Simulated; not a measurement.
**Angle-resolved view of the (111) face of rock-salt YN (12-atom slab)**

How far below the vacuum do the levels of the (111) face of rock-salt YN (12-atom slab) lie, and where along the normal do they sit?

Calculated with an electronic-structure code; DFT, LDA, plane-wave PAW, default files, scalar-relativistic.

Report form: the programs' logs are mostly left out.

## (1) Starting point

It takes space group Fm-3m (No. 225, cubic). Conventional cell: a = 4.877 Å, b = 4.877 Å, c = 4.877 Å, α = 90.00°, β = 90.00°, γ = 90.00°. Nearest to Y lie 6 N at 2.44 Å. N has 6 Y at 2.44 Å nearest. Farther neighbours and most contacts between anions are not listed.

## (2) The crystal that the slab is cut from

The crystal itself, as given and without relaxation, is the reference for what the surface changes.

File input.yaml:

```yaml
crystal:
  lattice:
    - [0.0, 2.4385, 2.4385]
    - [2.4385, 0.0, 2.4385]
    - [2.4385, 2.4385, 0.0]
  atoms:
    - { symbol: "Y", position: [0.0, 0.0, 0.0] }
    - { symbol: "N", position: [0.5, 0.5, 0.5] }
kpoints:
  mp_grid: { grid: [10, 10, 10] }
scf:
  occupations: { method: fermi_dirac, width: 0.02 }
  n_extra_bands: 12
hamiltonian:
  xc: lda
  pseudopotentials: { kind: paw }
output:
  forces: true
  stress: true
  efg: { contact_densities: true }
  dos:
    projected: true
    de: 0.05
    e_range: [-30, 12]
    nscf_kmesh: { grid: [14, 14, 14] }
```

The run is started by

```
dft run input.yaml --threads 2 --pin off --max-ram 6144MiB --backend cpu --events-out ev --progress --plain --runs-dir out
```

It took 2.5 s on 2 threads of Arm Neoverse V1, shared host; peak memory 0.37 GiB; 4.3 s of CPU time.

This step gave:

| Property | Result |
| --- | --- |
| free energy | -4123.2229 eV |
| Fermi energy | 11.78 eV |
| symmetry operations | 48 |
| pressure | -5.973 GPa |
| gap on the k-mesh | 0.08684 eV |
| zero of energy | valence-band maximum |
| share of occupied states in no projected shell | 0.0034 of the occupied states in the window |

The DOS has structure finer than the step of the table below, so its rows give means over 1 eV, whole bins alone (the curve runs from -22.9 to 12.0 eV). Peaks (eV: height): total -21.1: 7.98, -20.4: 10.9, -1.6: 4.84, 7.8: 3.11; N 2p -1.6: 3.41; Y 4d -1.6: 1.15, 6.0: 1.83, 7.4: 2.16, 7.8: 2.27; N 2s -11.4: 1.71, 7.8: 0.334; Y 5s -11.8: 0.179, 7.3: 0.203, 10.4: 0.328, 11.6: 0.291.

* holds the states left over by the projection beside any projected weight of its own. Table of DOS by E, zero at the valence-band maximum; means over each step; values in states/eV/cell:

| E (eV) | total | N 2p | Y 4d | N 2s | Y 5s | Y 5p* | Y 4p |
| --- | --- | --- | --- | --- | --- | --- | --- |
| -22 | 0.00880 | 3.3e-5 | 1.1e-4 | 5.5e-4 | 6.8e-5 | 0 | 0.00804 |
| -21 | 4.12 | 0.0770 | 0.0712 | 0.0551 | 0.0455 | 0 | 3.87 |
| -20 | 1.87 | 0.0149 | 0.00717 | 7.2e-4 | 0.00106 | 0 | 1.85 |
| -19 | 0 | 0 | 0 | 0 | 0 | 0 | 0 |
| -18 | 0 | 0 | 0 | 0 | 0 | 0 | 0 |
| -17 | 0 | 0 | 0 | 0 | 0 | 0 | 0 |
| -16 | 0 | 0 | 0 | 0 | 0 | 0 | 0 |
| -15 | 0 | 0 | 0 | 0 | 0 | 0 | 0 |
| -14 | 0 | 0 | 0 | 0 | 0 | 0 | 0 |
| -13 | 0.0117 | 7.9e-6 | 1.4e-5 | 0.00652 | 0.00495 | 1.9e-4 | 0 |
| -12 | 1.24 | 0.00119 | 0.225 | 0.832 | 0.116 | 0.0620 | 0 |
| -11 | 0.752 | 5.7e-4 | 0.0895 | 0.574 | 0.0327 | 0.0556 | 0 |
| -10 | 0 | 0 | 0 | 0 | 0 | 0 | 0 |
| -9 | 0 | 0 | 0 | 0 | 0 | 0 | 0 |
| -8 | 0 | 0 | 0 | 0 | 0 | 0 | 0 |
| -7 | 0 | 0 | 0 | 0 | 0 | 0 | 0 |
| -6 | 0 | 0 | 0 | 0 | 0 | 0 | 0 |
| -5 | 0 | 0 | 0 | 0 | 0 | 0 | 0 |
| -4 | 0.197 | 0.101 | 0.0698 | 0.00155 | 0.0223 | 0.00198 | 0 |
| -3 | 1.16 | 0.694 | 0.308 | 0.0122 | 0.127 | 0.0235 | 0 |
| -2 | 2.79 | 1.92 | 0.721 | 0.0184 | 0.0450 | 0.0865 | 0 |
| -1 | 1.75 | 1.29 | 0.388 | 0.00707 | 0.00465 | 0.0592 | 0 |
| 0 | 0.112 | 0.0894 | 0.0195 | 1.6e-4 | 1.5e-4 | 0.00296 | 0 |
| 1 | 0.176 | 0.0345 | 0.139 | 3.5e-4 | 3.4e-4 | 0.00257 | 0 |
| 2 | 0.389 | 0.0731 | 0.304 | 0.00182 | 0.00219 | 0.00730 | 0 |
| 3 | 0.687 | 0.118 | 0.537 | 0.00556 | 0.0101 | 0.0168 | 0 |
| 4 | 0.853 | 0.134 | 0.663 | 0.0103 | 0.0206 | 0.0253 | 0 |
| 5 | 1.17 | 0.163 | 0.865 | 0.0425 | 0.0604 | 0.0348 | 0 |
| 6 | 2.04 | 0.257 | 1.54 | 0.0903 | 0.0996 | 0.0481 | 0 |
| 7 | 2.16 | 0.186 | 1.60 | 0.144 | 0.139 | 0.0880 | 0 |
| 8 | 1.60 | 0.163 | 1.08 | 0.144 | 0.0846 | 0.123 | 0 |
| 9 | 0.894 | 0.181 | 0.547 | 0.0111 | 0.0779 | 0.0774 | 0 |
| 10 | 1.08 | 0.245 | 0.527 | 0.00676 | 0.137 | 0.161 | 0 |
| 11 | 0.641 | 0.0459 | 0.0762 | 0.00346 | 0.216 | 0.299 | 0 |

Simulated valence spectra by photon energy, shown to 13 eV, since a deeper line would dwarf them at some energies; the 100 % can be that line's tail at the edge; this run's widths, added to any smearing of the DOS itself: Gaussian 0.45 eV, Lorentzian 0.05 eV. Intensity against binding energy, zero at the valence-band maximum; values in % of the maximum within 13 eV:

| binding energy (eV) | 21.2 eV | 100 eV | 150 eV | 1486.7 eV | 8047.8 eV |
| --- | --- | --- | --- | --- | --- |
| -1.0 | 0.197 | 0.210 | 0.162 | 0.0906 | 0.0673 |
| -0.5 | 0.350 | 0.375 | 0.284 | 0.136 | 0.0873 |
| 0.0 | 2.17 | 2.56 | 1.82 | 0.480 | 0.209 |
| 0.5 | 18.3 | 21.0 | 15.1 | 4.37 | 1.54 |
| 1.0 | 44.8 | 46.8 | 35.2 | 14.2 | 4.93 |
| 1.5 | 91.2 | 91.5 | 70.4 | 32.6 | 11.9 |
| 2.0 | 76.2 | 74.6 | 58.4 | 29.5 | 13.0 |
| 2.5 | 31.5 | 31.9 | 25.0 | 13.7 | 13.4 |
| 3.0 | 30.4 | 29.4 | 23.8 | 15.2 | 16.5 |
| 3.5 | 17.0 | 15.1 | 12.7 | 9.41 | 9.43 |
| 4.0 | 4.58 | 3.81 | 3.33 | 2.72 | 2.62 |
| 4.5 | 0.409 | 0.385 | 0.325 | 0.255 | 0.252 |
| 5.0 | 0.177 | 0.188 | 0.158 | 0.133 | 0.140 |
| 5.5 | 0.118 | 0.135 | 0.116 | 0.110 | 0.123 |
| 6.0 | 0.0861 | 0.108 | 0.0955 | 0.102 | 0.119 |
| 6.5 | 0.0661 | 0.0934 | 0.0857 | 0.101 | 0.122 |
| 7.0 | 0.0526 | 0.0868 | 0.0827 | 0.106 | 0.130 |
| 7.5 | 0.0429 | 0.0863 | 0.0855 | 0.115 | 0.143 |
| 8.0 | 0.0358 | 0.0924 | 0.0949 | 0.131 | 0.162 |
| 8.5 | 0.0303 | 0.107 | 0.114 | 0.155 | 0.190 |
| 9.0 | 0.0260 | 0.137 | 0.149 | 0.196 | 0.235 |
| 9.5 | 0.0226 | 0.198 | 0.219 | 0.272 | 0.316 |
| 10.0 | 0.0198 | 0.349 | 0.390 | 0.447 | 0.496 |
| 10.5 | - | 1.42 | 1.58 | 1.59 | 1.64 |
| 11.0 | - | 27.6 | 30.7 | 29.6 | 29.5 |
| 11.5 | - | 86.4 | 97.5 | 97.2 | 96.8 |
| 12.0 | - | 48.2 | 54.9 | 56.5 | 59.4 |
| 12.5 | - | 6.33 | 7.12 | 7.59 | 10.1 |

Recipe: projected DOS times atomic cross section and asymmetry factor (linear light, 30° from the polarisation), occupied states only, Fermi edge at 300 K, a Lorentzian width of 0.05 eV growing by 0 eV per eV of binding energy, and a resolution of 0.45 eV. Curves are cut 10 eV under the photon energy, above any shell that the free atom's threshold puts out of reach, or at the lower edge of the window: 10.4 eV at 21.2 eV, 23 eV at 100 eV, 23 eV at 150 eV, 23 eV at 1486.7 eV and 23 eV at 8047.8 eV. Matrix elements of the solid and inelastic losses aren't modelled, nor non-dipole terms, which matter above 3 keV.

Share of each shell in the spectrum's area (%), by photon energy:

| shell | 21.2 eV | 100 eV | 150 eV | 1486.7 eV | 8047.8 eV |
| --- | --- | --- | --- | --- | --- |
| Y 5s | 0.0 | 0.5 | 0.5 | 0.6 | 1.9 |
| Y 4p | 0.0 | 13.4 | 31.2 | 86.8 | 92.5 |
| Y 4d | 29.1 | 1.6 | 7.3 | 4.7 | 0.8 |
| N 2s | 0.0 | 31.0 | 29.7 | 7.1 | 4.5 |
| N 2p | 70.7 | 53.4 | 31.1 | 0.5 | 0.1 |

Cross sections used, in Mb an electron:

| shell | 21.2 eV | 100 eV | 150 eV | 1486.7 eV | 8047.8 eV |
| --- | --- | --- | --- | --- | --- |
| Y 5s | 0.034 | 0.014 | 0.0081 | 2.0e-4 | 6.6e-6 |
| Y 4p | - | 0.062 | 0.051 | 0.0021 | 2.9e-5 |
| Y 4d | 4.2 | 0.028 | 0.040 | 4.0e-4 | 1.0e-6 |
| N 2s | - | 0.23 | 0.12 | 5.8e-4 | 4.1e-6 |
| N 2p | 3.1 | 0.17 | 0.053 | 2.8e-5 | 3.6e-8 |

At this lattice the functional leaves a pressure of -6.0 GPa, which narrows the bands against the functional's own equilibrium.

## (3) Relaxing the atoms

System of this step: YN. The cell holds 12 atoms: 6 Y and 6 N. Cell: a = 3.449 Å, b = 3.449 Å, c = 29.487 Å, α = 90.0°, β = 90.0°, γ = 60.0°. It derives from YN. How the cell was made: stoichiometric; faces unlike. Regions: L1, 1 atom (1 Y); L2, 1 atom (1 N); L3, 1 atom (1 Y); mid, 2 atoms (1 N and 1 Y); rest, 7 atoms (4 N and 3 Y). Vacuum lies along c.

Levels and vacuum steps follow bond lengths, so the atoms are relaxed first. 5 atoms are held to stand for the bulk. A dipole correction cancels the field between unlike faces.

File input.yaml:

```yaml
crystal:
  lattice:
    - [3.4485597718, 0.0, 0.0]
    - [1.7242798859, 2.9865403689, 0.0]
    - [0.0, 0.0, 29.4865549456]
  atoms:
    - { symbol: "Y", position: [0.0, 1.0, 0.762603668] }
    - { symbol: "N", position: [0.666666667, 0.666666667, 0.714857546] }
    - { symbol: "Y", position: [0.333333333, 0.333333333, 0.667111425] }
    - { symbol: "N", position: [0.0, 0.0, 0.619365303] }
    - { symbol: "Y", position: [0.666666667, 0.666666667, 0.571619182] }
    - { symbol: "N", position: [0.333333333, 0.333333333, 0.523873061] }
    - { symbol: "Y", position: [0.0, 1.0, 0.476126939] }
    - { symbol: "N", position: [0.666666667, 0.666666667, 0.428380818] }
    - { symbol: "Y", position: [0.333333333, 0.333333333, 0.380634697] }
    - { symbol: "N", position: [0.0, 0.0, 0.332888575] }
    - { symbol: "Y", position: [0.666666667, 0.666666667, 0.285142454] }
    - { symbol: "N", position: [0.333333333, 0.333333333, 0.237396332] }
kpoints:
  mp_grid: { grid: [6, 6, 1] }
scf:
  occupations: { method: fermi_dirac, width: 0.02 }
  n_extra_bands: 11
hamiltonian:
  xc: lda
  pseudopotentials: { kind: paw }
output:
  forces: true
  write_potential: true
  volumetric_format: []
efield:
  axis: 3
  dipole_correction: true
relax:
  f_tol: 0.03
  max_steps: 45
  constraints: [{ sites: [7, 8, 9, 10, 11] }]
```

Wall time 35 s (2 threads); peak memory 0.57 GiB; 68 s of CPU time.

The steps of the relaxation:

| step | energy less that of the first step (eV) | largest force component (eV/Å) |
| --- | --- | --- |
| 1 | 0.0000 | 1.0508 |
| 2 | -0.1398 | 0.6801 |
| 3 | -0.1858 | 0.3627 |
| 4 | -0.1980 | 0.0630 |
| 5 | -0.1989 | 0.0106 |

Forces are held to the 6 operations that the run works with; a distortion that breaks them can't arise in this run.

The atoms that moved most (Å):

| atom | dx | dy | dz | length |
| --- | --- | --- | --- | --- |
| Y1 | 0.000 | 0.000 | -0.324 | 0.324 |
| Y3 | 0.000 | 0.000 | -0.219 | 0.219 |
| Y5 | 0.000 | 0.000 | -0.131 | 0.131 |
| N4 | 0.000 | 0.000 | -0.078 | 0.078 |
| N2 | 0.000 | 0.000 | -0.061 | 0.061 |
| Y7 | 0.000 | 0.000 | -0.061 | 0.061 |
| N6 | 0.000 | 0.000 | -0.043 | 0.043 |

The relaxed structure:

```xyz
12
Lattice="3.4486 0.0000 0.0000 1.7243 2.9865 0.0000 0.0000 0.0000 29.4866" Properties=species:S:1:pos:R:3
Y     1.7243    2.9865   22.1629
N     3.4486    1.9910   21.0180
Y     1.7243    0.9955   19.4516
N     0.0000    0.0000   18.1848
Y     3.4486    1.9910   16.7241
N     1.7243    0.9955   15.4037
Y     1.7243    2.9865   13.9787
N     3.4486    1.9910   12.6315
Y     1.7243    0.9955   11.2236
N     0.0000    0.0000    9.8157
Y     3.4486    1.9910    8.4079
N     1.7243    0.9955    7.0000
```

Numbers from this step:

```yaml
free_energy: -24732.4570 eV
energy_at_zero_smearing: -24732.4446 eV
smearing_term_ts: 0.02477 eV
fermi_energy: 4.458 eV
symmetry_operations: 6
work_function_upper_face: 4.450 eV
work_function_lower_face: 8.424 eV
```

The relaxation ends 17 meV an atom lower, with a largest force component of 0.011 eV/Å on the free atoms.

## (4) Bands by layer

This is the main run. States are solved along the surface zone's path and weighed by where they lie along the normal, since photoemission sees the top layers.

File input.yaml:

```yaml
crystal:
  lattice:
    - [3.4485597718, 0.0, 0.0]
    - [1.7242798859, 2.9865403689, 0.0]
    - [0.0, 0.0, 29.4865549456]
  atoms:
    - { symbol: "Y", position: [0.0, 1.0, 0.7516256472] }
    - { symbol: "N", position: [0.6666666667, 0.6666666667, 0.7127979513] }
    - { symbol: "Y", position: [0.3333333333, 0.3333333333, 0.6596755691] }
    - { symbol: "N", position: [0.0, 0.0, 0.616713933] }
    - { symbol: "Y", position: [0.6666666667, 0.6666666667, 0.5671785192] }
    - { symbol: "N", position: [0.3333333333, 0.3333333333, 0.5223982426] }
    - { symbol: "Y", position: [0.0, 1.0, 0.4740718055] }
    - { symbol: "N", position: [0.6666666667, 0.6666666667, 0.428380818] }
    - { symbol: "Y", position: [0.3333333333, 0.3333333333, 0.380634697] }
    - { symbol: "N", position: [0.0, 0.0, 0.332888575] }
    - { symbol: "Y", position: [0.6666666667, 0.6666666667, 0.285142454] }
    - { symbol: "N", position: [0.3333333333, 0.3333333333, 0.237396332] }
kpoints:
  mp_grid: { grid: [12, 12, 1] }
scf:
  occupations: { method: fermi_dirac, width: 0.02 }
  n_extra_bands: 11
hamiltonian:
  xc: lda
  pseudopotentials: { kind: paw }
output:
  forces: true
  write_potential: true
  volumetric_format: []
  efg: { contact_densities: true }
  dos:
    projected: true
    de: 0.05
    e_range: [-30, 12]
    method: { smearing: { sigma: 0.12, scheme: gaussian } }
  eigenstates:
    kpoints:
      - [-0.33333333, 0.33333333, 0.0]
      - [-0.375, 0.3125, 0.0]
      - [-0.41666667, 0.29166667, 0.0]
      - [-0.45833333, 0.27083333, 0.0]
      - [0.5, 0.25, 0.0]
      - [0.45833333, 0.22916667, 0.0]
      # [... 30 more points ...]
      - [-0.375, 0.25, 0.0]
      - [-0.35416667, 0.29166667, 0.0]
    e_range: [-8.0, 6.0]
    unfold:
      supercell_matrix: [[1, 0, 0], [0, 1, 0], [0, 0, 1]]
      layers:
        axis: 3
        edges: [0.101741, 0.309016, 0.429121, 0.559901, 0.686235, 0.88728]
efield:
  axis: 3
  dipole_correction: true
```

The job ended after 77 s (2 threads; peak memory 0.87 GiB; 2.5 min of CPU time).

This step gave:

```yaml
free_energy: -24732.4737 eV
energy_at_zero_smearing: -24732.4641 eV
smearing_term_ts: 0.01929 eV
fermi_energy: 4.431 eV
zero_of_energy: Fermi level
share_of_occupied_states_in_no_projected_shell: 0.0035 of the occupied states in the window
dos_at_the_fermi_level: 12.71 states/eV/cell
work_function_upper_face: 4.443 eV
work_function_lower_face: 8.426 eV
```

A(k,E), total over k along the path and E. Zero: Fermi level.

Values in eV⁻¹, 12 rows by 16 columns, each cell a mean:
```
3.0 2.7 2.3 2.9 3.1 3.9 4.7 4.4 3.6 2.9 1.8 1.2 1.2 1.3 1.5 2.8
1.2 2.0 2.3 2.3 2.7 3.3 3.7 3.7 2.8 1.8 1.9 1.8 1.8 1.9 1.9 1.3
1.1 1.1 1.1 1.3 1.6 1.1 0.4 0.6 1.5 1.5 1.3 1.2 1.3 1.5 1.3 1.1
2.9 3.0 3.7 3.9 2.9 2.6 3.0 2.9 2.4 3.5 3.9 3.5 3.4 3.3 3.1 2.9
1.2 1.3 1.4 1.4 2.2 3.1 3.2 3.2 3.0 2.1 2.0 2.6 2.7 1.9 1.4 1.2
4.1 4.1 4.6 4.9 4.9 4.3 3.6 3.8 4.3 4.4 4.1 3.9 3.9 4.3 3.9 4.0
6.2 6.3 5.6 4.9 4.9 4.8 4.8 4.8 5.1 5.1 5.6 5.9 5.9 6.0 6.6 6.4
4.7 4.4 4.4 4.1 3.5 3.2 3.2 3.2 3.3 3.8 3.9 3.5 3.3 3.3 4.0 4.6
1.2 1.3 1.3 1.8 2.0 1.7 1.3 1.4 1.9 1.9 1.6 1.6 1.4 1.7 1.5 1.2
0.1 0.1 0.1 0.1 0.1 0.6 1.0 0.9 0.3 0.1 0.2 0.6 0.9 0.5 0.1 0.1
0.0 0.0 0.0 0.0 0.0 0.1 0.1 0.1 0.0 0.0 0.0 0.1 0.1 0.1 0.0 0.0
0.0 0.0 0.0 0.0 0.0 0.0 0.0 0.0 0.0 0.0 0.0 0.0 0.0 0.0 0.0 0.0
```
Columns: k along the path (Å⁻¹) from 0 to 2.87; rows upwards: E (eV) from -7.7 to 3.24.

A(k,E), top over k along the path and E. Zero: Fermi level.

Ten even steps from '_' (0.01 eV⁻¹) to '@' (2.92 eV⁻¹), each cell a mean:
```
::::....::--==----::::::::::::::..::==**::..____....__..::::
__..........::====--------------==++--..__..::::::..::......
----............::==**%%@@@@##**==....::--------------------
__..::--::......::::--==::----::::::::::::::..............__
--::..____......::--::______..--::......__________......::--
::--======----==--______________..::....::==******++++==--::
++++++++++****--..________________..--++++==::....::--==++++
______________--++++--::....--==++==--......________________
____________________::--====::..____________________________
____________________________________________________________
____________________________________________________________
______________....__....................__....______________
......____..................................................
********++++====++++**********++++++++++##%%%%%%%%%%%%##****
========++++==--================++======--::......::::--====
============++++==::............::==--::..__........::======
________________..::--::::::::--::__..::------------::______
________________________..__________________________________
____________________________________________________________
____________________________________________________________
____________________________________________________________
____________________________________________________________
```
Columns: k along the path (Å⁻¹) from 0 to 2.87; rows upwards: E (eV) from -7.7 to 3.24.

A(k,E), middle over k along the path and E. Zero: Fermi level.

Values in eV⁻¹, 12 rows by 16 columns, each cell a mean:
```
0.92 0.73 0.37 0.33 0.43 1.05 1.62 1.45 0.94 0.48 0.28 0.24 0.24 0.26 0.23 0.74
0.10 0.46 0.83 0.86 0.79 0.56 0.30 0.39 0.46 0.24 0.23 0.20 0.19 0.20 0.35 0.16
0.02 0.04 0.10 0.14 0.13 0.06 0.04 0.05 0.16 0.34 0.31 0.25 0.22 0.33 0.20 0.03
0.02 0.03 0.05 0.07 0.07 0.10 0.15 0.13 0.08 0.16 0.26 0.27 0.28 0.21 0.07 0.02
0.05 0.06 0.07 0.09 0.22 0.63 0.91 0.82 0.50 0.28 0.31 0.51 0.56 0.21 0.07 0.05
1.26 1.39 1.66 1.91 1.87 1.50 1.14 1.26 1.55 1.65 1.45 1.29 1.26 1.48 1.27 1.20
2.05 2.11 1.75 1.24 1.37 1.44 1.48 1.47 1.51 1.42 1.70 1.92 1.99 2.02 2.26 2.13
1.18 0.93 1.00 1.20 0.90 0.47 0.33 0.37 0.62 1.01 0.83 0.41 0.31 0.35 0.72 1.15
0.06 0.08 0.08 0.07 0.15 0.40 0.46 0.45 0.31 0.11 0.22 0.47 0.50 0.48 0.21 0.07
0.02 0.02 0.02 0.02 0.02 0.05 0.08 0.07 0.03 0.02 0.02 0.05 0.09 0.05 0.02 0.02
0.01 0.01 0.01 0.01 0.01 0.01 0.01 0.01 0.01 0.01 0.01 0.01 0.01 0.01 0.01 0.01
0.01 0.01 0.01 0.01 0.01 0.01 0.01 0.01 0.01 0.01 0.01 0.01 0.01 0.01 0.01 0.01
```
Columns: k along the path (Å⁻¹) from 0 to 2.87; rows upwards: E (eV) from -7.7 to 3.24.

(Continued in part 2 of 3.)

[Logs are printed without paths, hosts, clocks, repeated set-up lines and the standing remarks that a program may print on its own settings, such as how far it seeks lower states.]

[Hosts, paths, dates, database ids (printed as entryN), source tags and the programs' standing remarks are cut or masked in the printed files.]

[Maps of the electrostatic potential energy from the program leave out the sawtooth potential of an applied field or a dipole correction, so their vacuum need not be flat; work functions include it.]
